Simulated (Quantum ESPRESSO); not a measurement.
# The (100) face of fcc Pb (6-atom slab): surface electronic structure, part 5 of 5

Wanted: the bands by layer, the work function or ionisation potential, and valence spectra of the (100) face of fcc Pb (6-atom slab). Spin–orbit coupling is left out of the bands unless a step names it.

Quantum ESPRESSO 7.5; DFT, PBEsol, plane waves, ultrasoft GBRV pseudopotentials, scalar-relativistic.

So far, work function, upper face (eV): step 4 (planar potential and vacuum level) 3.84.

## (6) Bands by layer (continued)

A(k,E), top over k along the path and E. Zero: Fermi level.

Ten even steps from '_' (0.00 eV⁻¹) to '@' (2.83 eV⁻¹), each cell a mean:
```
++==::----..--==::....________::::..::--..--------::....____
--==::....::::__::__......__....__::====----::::..::........
##==::::..--::____........--__::::..==++::--::..____..::..::
==::..::::--......::__....__..::::::::..::..........::__..__
....----..::......__..________..----::__....::......__..____
::::::..--::..____::::________..::::____::......__..::::____
....--****..______..__..______..--==........::______......__
__::++--::::::::::::......__......--::....::--::::::::....__
..--==++::________..--..::--::..::--::::..::..______..--__::
::--::..__..________::..______::==--------::..______..::____
==--..______..........--....::::....----::..__........::--..
++::________________....--==--::____..::::____________....==
..____________________::..__....________________________::..
________________________::::..____________________________::
____________________________________________________________
____________________________________________________________
____________________________________________________________
____________________________________________________________
..__________________________________________________________
@@**--::..______________________..::________________________
----::::..............________..----::__::::............____
__--........________::--______==....==++--::..______..::--__
```
Columns: k along the path (Å⁻¹) from 0 to 5.07 (not evenly spaced); rows upwards: E (eV) from -7.7 to 2.03.

A(k,E), middle over k along the path and E. Zero: Fermi level.

Ten even steps from '0' (0.00 eV⁻¹) to '9' (2.76 eV⁻¹), each cell a mean:
```
562242453110000110231334431100
351124401011112100342122010111
531334101211231221552212012112
511232110301101223323121103011
114322111010000133201221111100
332221000020000144102200001200
312430000012000123111100000120
025342111101111113211111111011
357740000120342124221120001203
342102000130000253312320002200
122000222123001222312202221230
530000000011111310353000000111
100000000003213200010000000031
000000000000553000000000000015
000000000000000000000000000000
000000000000000000000000000000
000000000000000000000000000000
000000000000000000000000000000
000000000000000000000000000000
952210000000000011000000000000
352112222220000122102222222200
033100000002000332552000000110
```
Columns: k along the path (Å⁻¹) from 0 to 5.07 (not evenly spaced); rows upwards: E (eV) from -7.7 to 2.03.

Peaks of A(k,E) at the labelled points: for each region the eleven nearest the zero at most, each over 6 % of that point's highest, and the highest may be left out; weight and spread sum the levels within three half widths or 0.3 eV, so near peaks share levels. Peaks of the spectral function, the first 40 of 78 rows:

```csv
point,weight on,E (eV),A (1/eV),weight near the peak,rms spread of levels (eV)
"(½,0)",total,-6.72,15.06,6,0.058
"(½,0)",total,-3.22,6.856,2,0
"(½,0)",total,-2.84,6.911,2,0
"(½,0)",total,-1.98,6.537,2,0
"(½,0)",total,-0.58,6.542,2,0
"(½,0)",total,0.46,7.156,2,0
"(½,0)",total,0.78,7.658,2,0
"(½,0)",total,1.08,7.389,2,0
"(½,0)",total,1.66,6.913,2,0
"(½,0)",total,2,3.876,1,0
"(½,0)",top,-6.7,4.766,1.989,0.06
"(½,0)",top,-3.22,1.922,0.538,0
"(½,0)",top,-2.84,2.998,0.895,0
"(½,0)",top,-1.98,1.767,0.535,0
"(½,0)",top,-0.58,1.733,0.526,0
"(½,0)",top,0.46,1.838,0.471,0
"(½,0)",top,0.78,3.216,0.882,0
"(½,0)",top,1.08,2.868,0.78,0
"(½,0)",top,1.66,2.105,0.594,0
"(½,0)",top,2,1.489,0.4,0
"(½,0)",middle,-6.74,5.717,2.022,0.044
"(½,0)",middle,-3.22,3.013,0.924,0
"(½,0)",middle,-2.84,0.916,0.21,0
"(½,0)",middle,-1.98,3.004,0.93,0
"(½,0)",middle,-0.58,3.077,0.947,0
"(½,0)",middle,0.44,3.501,1.058,0
"(½,0)",middle,0.76,1.232,0.236,0
"(½,0)",middle,1.08,1.655,0.44,0
"(½,0)",middle,1.66,2.727,0.812,0
"(½,0)",middle,2,1.189,0.292,0
Γ,total,-7.14,3.171,1,0
Γ,total,-2.74,3.202,1,0
Γ,total,-1.38,3.222,1,0
Γ,total,0.34,3.228,1,0
Γ,top,-7.14,0.962,0.303,0
Γ,top,-2.74,0.906,0.282,0
Γ,top,-1.38,1.301,0.405,0
Γ,top,0.34,1.128,0.35,0
Γ,middle,-7.14,1.247,0.394,0
Γ,middle,-2.74,1.388,0.436,0
```

States with weight above 0.08 nearest the zero at (½,0) of the zone, within the window kept, -8.0 to 2.0 eV (levels that the program groups as degenerate share a row):

```csv
E (eV),"weight, total","weight, top","weight, middle"
-6.62,2.00,0.88,0.25
-3.22,2.00,0.54,0.92
-2.84,2.00,0.90,0.21
-1.97,2.00,0.54,0.93
-0.57,2.00,0.53,0.95
0.45,2.00,0.47,1.06
0.78,2.00,0.88,0.24
1.08,2.00,0.78,0.44
1.67,2.00,0.59,0.81
2.00,1.00,0.40,0.29
```

States with weight above 0.08 nearest the zero at Γ of the zone, within the window kept, -8.0 to 2.0 eV (levels that the program groups as degenerate share a row):

```csv
E (eV),"weight, total","weight, top","weight, middle"
-7.13,1.00,0.30,0.39
-2.75,1.00,0.28,0.44
-1.38,1.00,0.41,0.19
0.33,1.00,0.35,0.30
```

States with weight above 0.08 nearest the zero at (0,½) of the zone, within the window kept, -8.0 to 2.0 eV (levels that the program groups as degenerate share a row):

```csv
E (eV),"weight, total","weight, top","weight, middle"
-3.93,2.00,0.48,1.04
-2.97,2.00,0.87,0.26
-1.69,2.00,0.61,0.77
1.02,2.00,0.61,0.77
```

States with weight above 0.08 nearest the zero at (½,½) of the zone, within the window kept, -8.0 to 2.0 eV (levels that the program groups as degenerate share a row):

```csv
E (eV),"weight, total","weight, top","weight, middle"
-3.93,2.00,0.48,1.04
-2.97,2.00,0.87,0.26
-1.69,2.00,0.61,0.77
1.02,2.00,0.61,0.77
```

## (7) Outcome

```yaml
work_function: 3.84 eV
```

What this shows: The Fermi level of the (100) face of fcc Pb (6-atom slab) lies 3.84 eV below the vacuum. No level with weight over 0.3 between −3.0 and 2.0 eV at the labelled points has over 36 % of its weight in the top region and under 6 % in the middle, the test used here for a surface state; levels near these limits can still be surface states of a thicker slab. At 21.2 eV the valence spectrum has its highest listed peaks within 10.8 eV at 0.4 eV (Pb 6p), 1.0 eV (Pb 6p), 2.4 eV (Pb 6p) and 7.8 eV (Pb 6s). At 1486.7 eV the valence spectrum has its highest listed peaks within 13 eV at 0.4 eV (Pb 6p), 1.0 eV (Pb 6p), 1.7 eV (Pb 6p), 2.4 eV (Pb 6p) and 7.6 eV (Pb 6s), and the deeper Pb 5d line at 16.9 eV is higher still (without the spin–orbit splitting that a measurement shows). The shell named is the one with most of the intensity, cross sections included, not always the one with most states there. Semilocal functionals put filled localised shells such as Pb 5d too near the top of the filled states. Small or evenly spaced maxima in the DOS and spectra can be ripples of the k-mesh or the slab's few quantum-well levels. Spin–orbit coupling is left out, which matters for the heavy atoms here. The slab's own atoms span 12.0 Å, so bulk bands appear as a few quantum-well levels, and states of the two faces can mix.

Wall times in the study that this comes from, which may hold more runs than are used here (PBEsol, Pb, 6 atoms, cutoff 544.2 eV), on shared hosts:

| program | run | k-mesh | hardware | wall time |
| --- | --- | --- | --- | --- |
| Quantum ESPRESSO's pw.x | relaxation of atoms | 12×12×1 | 4 MPI ranks of Intel Xeon 6975P-C (Granite Rapids) | 15 min |
| Quantum ESPRESSO's pw.x | SCF | 16×16×1 | 4 MPI ranks of Intel Xeon 6975P-C (Granite Rapids) | 2 min |
| Quantum ESPRESSO's pp.x and average.x | post-processing | 16×16×1 | 1 thread of Intel Xeon 6975P-C (Granite Rapids) | 2.9 s |
| Quantum ESPRESSO's projwfc.x | projections | 16×16×1 | 4 MPI ranks of Intel Xeon 6975P-C (Granite Rapids) | 2.2 s |
| Quantum ESPRESSO's pw.x | bands at fixed density | – | 4 MPI ranks of Intel Xeon 6975P-C (Granite Rapids) | 2.7 min |

Each time is that of one step. Some steps read the files of earlier runs, which need not all be listed here.

[Logs are printed without paths, hosts, clocks, repeated set-up lines and the standing remarks that a program may print on its own settings, such as how far it seeks lower states.]

[Hosts, paths, dates, database ids (printed as entryN), source tags and the programs' standing remarks are cut or masked in the printed files.]

[Maps of the electrostatic potential energy from the unnamed code leave out the sawtooth potential of an applied field or a dipole correction, so their vacuum need not be flat; work functions include it.]
